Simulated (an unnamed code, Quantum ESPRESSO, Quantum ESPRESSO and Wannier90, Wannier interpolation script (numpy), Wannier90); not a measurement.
# SbAs: intrinsic spin Hall effect

Wanted: a Wannier model of SbAs with spin–orbit coupling and its spin Hall conductivity.

Program: Quantum ESPRESSO and Wannier90. Level of theory: PBE, plane waves, spinors with spin–orbit coupling; Wannier interpolation. Results are calculated unless marked as measured.

## (1) The starting structure

Symmetry: R3m, No. 160, trigonal system. Conventional cell: a = 4.065 Å, b = 4.065 Å, c = 11.150 Å, α = 90.00°, β = 90.00°, γ = 120.00°. Sb has 6 As at 2.73 to 3.30 Å nearest. Nearest to As lie 6 Sb at 2.73 to 3.30 Å. Farther neighbours are not listed.

The cell is taken from the Materials Project. The cell comes from a database of computed structures and need not be a phase that has been made.

## (2) Self-consistent run

Without spin–orbit coupling the spin Hall conductivity of a non-magnetic crystal vanishes, so the run uses two-component states. It also sets the energy scale for the windows of the Wannier step.

The input, scf.in:

```
&control
  calculation = 'scf', prefix = 'w', outdir = './tmp', pseudo_dir = './pseudo'
/
&system
  ibrav = 0, nat = 2, ntyp = 2
  ecutwfc = 57
  occupations = 'smearing', smearing = 'mv', degauss = 0.009996
  nbnd = 39
  noncolin = .true., lspinorb = .true.
/
&electrons
  conv_thr = 1e-09, mixing_beta = 0.4, mixing_mode = 'plain', electron_maxstep = 100
/
CELL_PARAMETERS angstrom
 2.03271412 1.17358805 3.71659430
 -2.03271412 1.17358805 3.71659430
 0.00000000 -2.34717609 3.71659430
ATOMIC_SPECIES
 Sb 1.0 Sb.upf
 As 1.0 As.upf
ATOMIC_POSITIONS crystal
 Sb 0.22909841 0.22909841 0.22909841
 As 0.77089959 0.77089959 0.77089959
K_POINTS automatic
 6 6 6 0 0 0
```

Run with:

```sh
> OMP_NUM_THREADS=1 mpirun -n 4 pw.x -nk 4 -in scf.in > scf.out
```

The log of the run:

```text
[excerpt: banner, timings and solver notes left out]
Program PWSCF v.7.5 starts
     bravais-lattice index     =            0
     lattice parameter (alat)  =       8.3067  a.u.
     unit-cell volume          =     358.9922 (a.u.)^3
     number of atoms/cell      =            2
     number of atomic types    =            2
     number of electrons       =        30.00
     number of Kohn-Sham states=           39
     kinetic-energy cutoff     =      57.0000  Ry
     charge density cutoff     =     228.0000  Ry
     scf convergence threshold =      1.0E-09
     mixing beta               =       0.4000
     number of iterations used =            8  plain     mixing
     Exchange-correlation= PBE
                           (   1   4   3   4   0   0   0)
     Non magnetic calculation with spin-orbit
     celldm(1)=   8.306697  celldm(2)=   0.000000  celldm(3)=   0.000000
     celldm(4)=   0.000000  celldm(5)=   0.000000  celldm(6)=   0.000000
     crystal axes: (cart. coord. in units of alat)
               a(1) = (   0.462431   0.266985   0.845504 )
               a(2) = (  -0.462431   0.266985   0.845504 )
               a(3) = (   0.000000  -0.533969   0.845504 )
     reciprocal axes: (cart. coord. in units 2 pi/alat)
               b(1) = (  1.081243  0.624256  0.394242 )
               b(2) = ( -1.081243  0.624256  0.394242 )
               b(3) = (  0.000000 -1.248512  0.394242 )
     PseudoPot. # 1 for Sb read from file:
     ./pseudo/Sb.upf
     Pseudo is Norm-conserving + core correction, Zval = 15.0
     Generated using ONCVPSP code by D. R. Hamann
     PseudoPot. # 2 for As read from file:
     ./pseudo/As.upf
     Pseudo is Norm-conserving + core correction, Zval = 15.0
     Generated using ONCVPSP code by D. R. Hamann
     atomic species   valence    mass     pseudopotential
     Sb               15.00     1.00000     Sb( 1.00)
     As               15.00     1.00000     As( 1.00)
      6 Sym. Ops. (no inversion) found
   Cartesian axes
     site n.     atom                  positions (alat units)
         1        Sb     tau(   1) = (   0.0000000   0.0000000   0.5811108  )
         2        As     tau(   2) = (  -0.0000000   0.0000000   1.9553960  )
     number of k points=    32  Marzari-Vanderbilt smearing, width (Ry)=  0.0100
                       cart. coord. in units 2pi/alat
        k(    1) = (   0.0000000   0.0000000   0.0000000), wk =   0.0046296
        k(    2) = (   0.0000000  -0.2080853   0.0657070), wk =   0.0277778
[... cut ...]
   -25.8015 -25.8015 -19.8906 -19.8906 -19.8692 -19.8686 -18.6579 -18.6576
   -18.6419 -18.6418 -18.6271 -18.6266  -1.2699  -1.2575   1.2332   1.2378
     4.9783   5.0402   7.3618   7.3757   8.2617   8.3105  12.4433  12.4676
    12.9564  12.9594  15.5251  15.5611  16.0696  16.0762  18.1902
          k = 0.9010 0.5202-0.2628 (  2608 PWs)   bands (ev):
   -26.5316 -26.5315 -26.5267 -26.5266 -25.8084 -25.8084 -25.8038 -25.8038
   -25.7960 -25.7958 -19.8872 -19.8872 -19.8657 -19.8650 -18.6560 -18.6559
   -18.6351 -18.6350 -18.6266 -18.6258  -1.9238  -1.9154   1.3499   1.3549
     6.5640   6.6620   7.8774   7.9024   9.0865   9.1680  11.9009  12.0455
    12.3328  12.3876  13.5852  13.7243  16.3027  16.3253  19.2214
          k = 0.9010 0.3121-0.1971 (  2620 PWs)   bands (ev):
   -26.5505 -26.5504 -26.5377 -26.5376 -25.8279 -25.8278 -25.8159 -25.8159
   -25.8085 -25.8084 -19.8916 -19.8907 -19.8690 -19.8682 -18.6595 -18.6583
   -18.6404 -18.6397 -18.6284 -18.6276  -1.4166  -1.4028   1.3620   1.3688
     5.3263   5.4360   6.2760   6.3850   9.7960   9.8475  11.0558  11.1003
    14.3579  14.5028  14.5720  14.6977  16.9233  16.9457  17.1856
          k = 0.0000 0.0000-0.5914 (  2596 PWs)   bands (ev):
   -26.5216 -26.5216 -26.5077 -26.5077 -25.8038 -25.8038 -25.7815 -25.7815
   -25.7787 -25.7787 -19.8819 -19.8819 -19.8631 -19.8631 -18.6512 -18.6512
   -18.6294 -18.6294 -18.6262 -18.6262  -2.1118  -2.1118   1.0978   1.0978
     8.6155   8.6155   8.9440   8.9440   9.6402   9.6402  10.8049  10.8049
    11.1762  11.1762  11.7967  11.7967  17.5331  17.5331  19.9494
     the Fermi energy is    10.2216 ev
!    total energy              =    -393.60461860 Ry
     estimated scf accuracy    <          8.5E-10 Ry
     smearing contrib. (-TS)   =      -0.00006690 Ry
     internal energy E=F+TS    =    -393.60455169 Ry
     The total energy is F=E-TS. E is the sum of the following terms:
     one-electron contribution =    -183.39996891 Ry
     hartree contribution      =     106.53476345 Ry
     xc contribution           =     -92.73791657 Ry
     ewald contribution        =    -224.00142966 Ry
     convergence has been achieved in   9 iterations
     XML data file, charge density, pseudopotentials, collected wavefunctions
     Called by init_run:
     Called by electrons:
     Called by c_bands:
     Called by *egterg:
     Called by h_psi:
                                        0.00s GPU  (     381 calls)
     General routines
     Parallel routines
=------------------------------------------------------------------------------=
   JOB DONE.
=------------------------------------------------------------------------------=
=------------------------------------------------------------------------------=
   JOB DONE.
=------------------------------------------------------------------------------=
```

Elapsed: 26 s, on 4 MPI ranks of Arm Neoverse V2, shared host.

This step gave:

- Fermi energy: 10.22 eV

The run, held to time reversal, converged; its Fermi energy lies at 10.22 eV on this program's zero.

## (3) Reference path

A path that lies mostly off the mesh serves as the test of the interpolation.

The input, bands.in:

```
&control
  calculation = 'bands', prefix = 'w', outdir = './tmp', pseudo_dir = './pseudo', verbosity = 'low'
/
&system
  ibrav = 0, nat = 2, ntyp = 2
  ecutwfc = 57
  occupations = 'smearing', smearing = 'mv', degauss = 0.009996
  nbnd = 39
  noncolin = .true., lspinorb = .true.
/
&electrons
  conv_thr = 1e-09, mixing_beta = 0.4, mixing_mode = 'plain', electron_maxstep = 100, diago_full_acc = .true.
/
CELL_PARAMETERS angstrom
 2.03271412 1.17358805 3.71659430
 -2.03271412 1.17358805 3.71659430
 0.00000000 -2.34717609 3.71659430
ATOMIC_SPECIES
 Sb 1.0 Sb.upf
 As 1.0 As.upf
ATOMIC_POSITIONS crystal
 Sb 0.22909841 0.22909841 0.22909841
 As 0.77089959 0.77089959 0.77089959
K_POINTS crystal_b
6
 0.00000000 0.00000000 0.00000000 10
 -0.50000000 -0.50000000 -0.50000000 10
 -0.23314036 -0.76685964 -0.50000000 10
 0.23314036 -0.50000000 -0.23314036 10
 -0.00000000 -0.50000000 -0.00000000 10
 0.00000000 0.00000000 0.00000000 10
```

Run with:

```sh
> OMP_NUM_THREADS=1 mpirun -n 4 pw.x -nk 4 -in bands.in > bands.out
```

The log of the run:

```text
[excerpt: banner, timings and solver notes left out]
[banner, memory and clock lines left out]
     bravais-lattice index     =            0
     lattice parameter (alat)  =       8.3067  a.u.
     unit-cell volume          =     358.9922 (a.u.)^3
     number of atoms/cell      =            2
     number of atomic types    =            2
     number of electrons       =        30.00
     number of Kohn-Sham states=           39
     kinetic-energy cutoff     =      57.0000  Ry
     charge density cutoff     =     228.0000  Ry
     Exchange-correlation= PBE
[...]
12.9124  12.9734  13.2890  13.2917  16.1848  16.1877  16.3853
          k = 0.0000 0.0000 0.0000 (  2597 PWs)   bands (ev):
   -26.5415 -26.5415 -26.4978 -26.4978 -25.8261 -25.8261 -25.7798 -25.7798
   -25.7730 -25.7730 -19.8907 -19.8907 -19.8581 -19.8581 -18.6619 -18.6619
   -18.6299 -18.6299 -18.6207 -18.6207  -3.3141  -3.3141   4.7295   4.7295
     7.8845   7.8845   8.4215   8.4215   8.6415   8.6415  12.0830  12.0830
    12.9935  12.9935  13.3583  13.3583  16.3990  16.3990  16.4400
     XML data file, pseudopotentials, collected wavefunctions
                                        0.00s GPU  (    1314 calls)
                                        0.00s GPU  (    1314 calls)
```

It took 41 s on 4 MPI ranks; 2.7 min of CPU time.

## (4) States on the Wannier mesh

This interface needs every point of a uniform mesh, without symmetry, and many empty states for the outer window.

The input, nscf.in:

```
&control
  calculation = 'nscf', prefix = 'w', outdir = './tmp', pseudo_dir = './pseudo', verbosity = 'low'
/
&system
  ibrav = 0, nat = 2, ntyp = 2
  ecutwfc = 57
  occupations = 'smearing', smearing = 'mv', degauss = 0.009996
  nbnd = 46
  noncolin = .true., lspinorb = .true.
  nosym = .true., noinv = .true.
/
&electrons
  conv_thr = 1e-09, mixing_beta = 0.4, mixing_mode = 'plain', electron_maxstep = 100, diago_full_acc = .true.
/
CELL_PARAMETERS angstrom
 2.03271412 1.17358805 3.71659430
 -2.03271412 1.17358805 3.71659430
 0.00000000 -2.34717609 3.71659430
ATOMIC_SPECIES
 Sb 1.0 Sb.upf
 As 1.0 As.upf
ATOMIC_POSITIONS crystal
 Sb 0.22909841 0.22909841 0.22909841
 As 0.77089959 0.77089959 0.77089959
K_POINTS crystal
64
 0.0000000000 0.0000000000 0.0000000000 0.01562500
 0.0000000000 0.0000000000 0.2500000000 0.01562500
 0.0000000000 0.0000000000 0.5000000000 0.01562500
 ... (the rest of the uniform mesh)
```

Run with:

```sh
> OMP_NUM_THREADS=1 mpirun -n 4 pw.x -nk 4 -in nscf.in > nscf.out
```

The log of the run:

```text
[excerpt: banner, timings and solver notes left out]
[banner, memory and clock lines left out]
     bravais-lattice index     =            0
     lattice parameter (alat)  =       8.3067  a.u.
     unit-cell volume          =     358.9922 (a.u.)^3
     number of atoms/cell      =            2
     number of atomic types    =            2
     number of electrons       =        30.00
     number of Kohn-Sham states=           46
     kinetic-energy cutoff     =      57.0000  Ry
     charge density cutoff     =     228.0000  Ry
[...]
-25.7837 -25.7837 -19.8894 -19.8890 -19.8628 -19.8628 -18.6585 -18.6585
   -18.6359 -18.6355 -18.6226 -18.6226  -2.8404  -2.8404   2.7422   2.7422
     8.3732   8.3732   8.7477   8.7485   9.2480   9.2480  11.6257  11.6257
    12.1438  12.1485  12.1612  12.1612  16.0638  16.0638  17.3589  17.3656
    17.3656  17.3726  20.3816  20.3816  20.8042  20.8042
     the Fermi energy is     9.9026 ev
     (compare with:    10.2216 eV, computed in scf)
     XML data file, pseudopotentials, collected wavefunctions
                                        0.00s GPU  (     990 calls)
                                        0.00s GPU  (     990 calls)
```

Run time: 61 s. Hardware: 4 MPI ranks; 4.1 min of CPU time.

## (5) The interface to Wannier90

Overlaps between neighbouring points give spreads and the position operator; the spin matrices serve the spin current.

The input, pw2wan.in:

```
&inputpp
  outdir = './tmp', prefix = 'w', seedname = 'w'
  write_mmn = .true., write_amn = .true., write_spn = .true., spn_formatted = .true.
/
```

Run with:

```sh
> OMP_NUM_THREADS=1 mpirun -n 4 pw2wannier90.x -in pw2wan.in > pw2wannier90.out
```

The log of the run:

```text
[excerpt: banner, timings and solver notes left out]
[banner, memory and clock lines left out]
     Reading nscf_save data
     ./tmp/w.save/
     IMPORTANT: XC functional enforced from input :
     Exchange-correlation= PBE
                           (   1   4   3   4   0   0   0)
     Any further DFT definition will be discarded
     Please, verify this is what you really want
     Reading collected, re-writing distributed wavefunctions
      Spin CASE ( non-collinear )
  Wannier mode is: standalone
  -----------------
  *** Reading nnkp
  -----------------
[...]
0.000000    0.000000    0.581115  1  1  1    1.000000
[... cut ...]
  *** Compute  A projections
  Number of local k points =       64
  AMN calculated
  ---------------
  *** Compute  M
  ---------------
  Number of local k points =       64
  MMN calculated
  ------------------
  *** Compute  Spin
  ------------------
  Number of local k points =       64
  SPIN calculated
  *** Orbital terms are not computed
  *** SHC terms are not computed
  ----------------
  *** Write bands
  ----------------
  *** Plot info is not printed
  *** Parity info is not printed
  ------------
  *** Stop pp
  ------------
     Internal routines:
     Internal routines:
```

The job ended after 9.7 s (4 MPI ranks).

## (6) Wannier90

The subspace is chosen for smoothness across the zone with the frozen states kept; with no localisation steps the functions are the projections of the trial orbitals on that subspace.

The input, w.win:

```
num_wann = 16
num_bands = 26
exclude_bands = 1-20
dis_win_max = 18.27
dis_froz_max = 11.31
dis_num_iter = 40
dis_conv_tol = 1e-7
dis_mix_ratio = 0.8
num_iter = 0
conv_tol = 1e-6
conv_window = 4
num_print_cycles = 50
guiding_centres = true
spinors = true
spn_formatted = true
write_u_matrices = true
begin projections
f=0.229098,0.229098,0.229098:s;p
f=0.770900,0.770900,0.770900:s;p
end projections
begin unit_cell_cart
ang
 2.03271412 1.17358805 3.71659430
 -2.03271412 1.17358805 3.71659430
 0.00000000 -2.34717609 3.71659430
end unit_cell_cart
begin atoms_frac
Sb 0.22909841 0.22909841 0.22909841
As 0.77089959 0.77089959 0.77089959
end atoms_frac
mp_grid = 4 4 4
begin kpoints
 0.0000000000 0.0000000000 0.0000000000
 0.0000000000 0.0000000000 0.2500000000
 0.0000000000 0.0000000000 0.5000000000
 ... (the rest of the uniform mesh)
end kpoints
```

Run with:

```sh
> OMP_NUM_THREADS=1 mpirun -n 4 wannier90.x w > wannier90.out
```

The log of the run:

```text
[excerpt: banners, tables of k-points and intermediate centres left out]
                                    SYSTEM
                                    ------
                              Lattice Vectors (Ang)
                    a_1     2.032714   1.173588   3.716594
                    a_2    -2.032714   1.173588   3.716594
                    a_3     0.000000  -2.347176   3.716594
                   Unit Cell Volume:      53.19715  (Ang^3)
                        Reciprocal-Space Vectors (Ang^-1)
                    b_1     1.545516   0.892304   0.563525
                    b_2    -1.545516   0.892304   0.563525
                    b_3    -0.000000  -1.784608   0.563525
 *----------------------------------------------------------------------------*
 |   Site       Fractional Coordinate          Cartesian Coordinate (Ang)     |
 +----------------------------------------------------------------------------+
 | sb   1   0.22910   0.22910   0.22910   |    0.00000   0.00000   2.55440    |
 | as   1   0.77090   0.77090   0.77090   |   -0.00000   0.00000   8.59536    |
 *----------------------------------------------------------------------------*
                                ------------
                                K-POINT GRID
                                ------------
             Grid size =  4 x  4 x  4      Total points =   64
 *---------------------------------- MAIN ------------------------------------*
 |  Number of Wannier Functions               :                16             |
 |  Number of Objective Wannier Functions     :                16             |
 |  Number of input Bloch states              :                26             |
[... cut ...]
                   ------------------------------------------
 +---------------------------------------------------------------------+<-- DIS
 |  Iter     Omega_I(i-1)      Omega_I(i)      Delta (frac.)    Time   |<-- DIS
 +---------------------------------------------------------------------+<-- DIS
[... further iterations ...]
             <<<      Delta < 1.000E-07  over  3 iterations     >>>
             <<< Disentanglement convergence criteria satisfied >>>
        Final Omega_I    22.27772080 (Ang^2)
 +----------------------------------------------------------------------------+
 Writing checkpoint file w.chk... done
 *------------------------------- WANNIERISE ---------------------------------*
[... further iterations ...]
 | Iter  Delta Spread     RMS Gradient      Spread (Ang^2)  |<-- CONV
 +--------------------------------------------------------------------+<-- CONV
 Initial State
      0     0.328E+02     0.0000000000       32.7792369768  <-- CONV
 Final State
  WF centre and spread    1  ( -0.000000, -0.000000,  2.543741 )     1.53223641
  WF centre and spread    2  ( -0.000000, -0.000000,  2.543741 )     1.53223641
  WF centre and spread    3  (  0.000000, -0.000000,  2.553978 )     2.47392801
  WF centre and spread    4  (  0.000000, -0.000000,  2.553978 )     2.47392801
  WF centre and spread    5  ( -0.000000, -0.071327,  2.628350 )     2.50099241
  WF centre and spread    6  ( -0.000000, -0.071327,  2.628350 )     2.50099241
  WF centre and spread    7  (  0.000000,  0.074765,  2.628316 )     2.50105200
  WF centre and spread    8  (  0.000000,  0.074765,  2.628316 )     2.50105200
  WF centre and spread    9  ( -0.000000, -0.000000,  8.602331 )     1.19729251
  WF centre and spread   10  (  0.000000,  0.000000,  8.602331 )     1.19729251
  WF centre and spread   11  (  0.000000, -0.000000,  8.601593 )     2.01696909
  WF centre and spread   12  ( -0.000000, -0.000000,  8.601593 )     2.01696909
  WF centre and spread   13  (  0.000000,  0.061327,  8.569326 )     2.08355685
  WF centre and spread   14  (  0.000000,  0.061327,  8.569326 )     2.08355685
  WF centre and spread   15  ( -0.000000, -0.063585,  8.569345 )     2.08359120
  WF centre and spread   16  ( -0.000000, -0.063585,  8.569345 )     2.08359120
  Sum of centres and spreads (  0.000000,  0.002361, 89.393958 )    32.77923698
         Spreads (Ang^2)       Omega I      =    22.277720804
        ================       Omega D      =     0.058406565
                               Omega OD     =    10.443109607
    Final Spread (Ang^2)       Omega Total  =    32.779236977
 Writing checkpoint file w.chk... done
 *---------------------------------------------------------------------------*
 |                               PLOTTING                                    |
 *---------------------------------------------------------------------------*
 All done: wannier90 exiting
```

Numbers from this step:

| Quantity | Value |
| --- | --- |
| gauge-invariant spread | 22.28 Å² |
| diagonal spread | 0.05841 Å² |
| off-diagonal spread | 10.44 Å² |
| total spread | 32.78 Å² |

(Part 1 of 3 ends here.)

[Logs and program files are shortened in this print: banners, set-up blocks, solver, clock and traceback lines can be left out without a mark of their own.]

[Logs are printed without paths, hosts, clocks, repeated set-up lines and the standing remarks that a program may print on its own settings, such as how far it seeks lower states.]

[Hosts, paths, dates, database ids (printed as entryN), source tags and the programs' standing remarks are cut or masked in the printed files.]

[Where a cell is said to come from a database of computed structures, the database is the Materials Project.]

[Lattice constants of own cells that a recipe calls measured were typed without a cited source.]
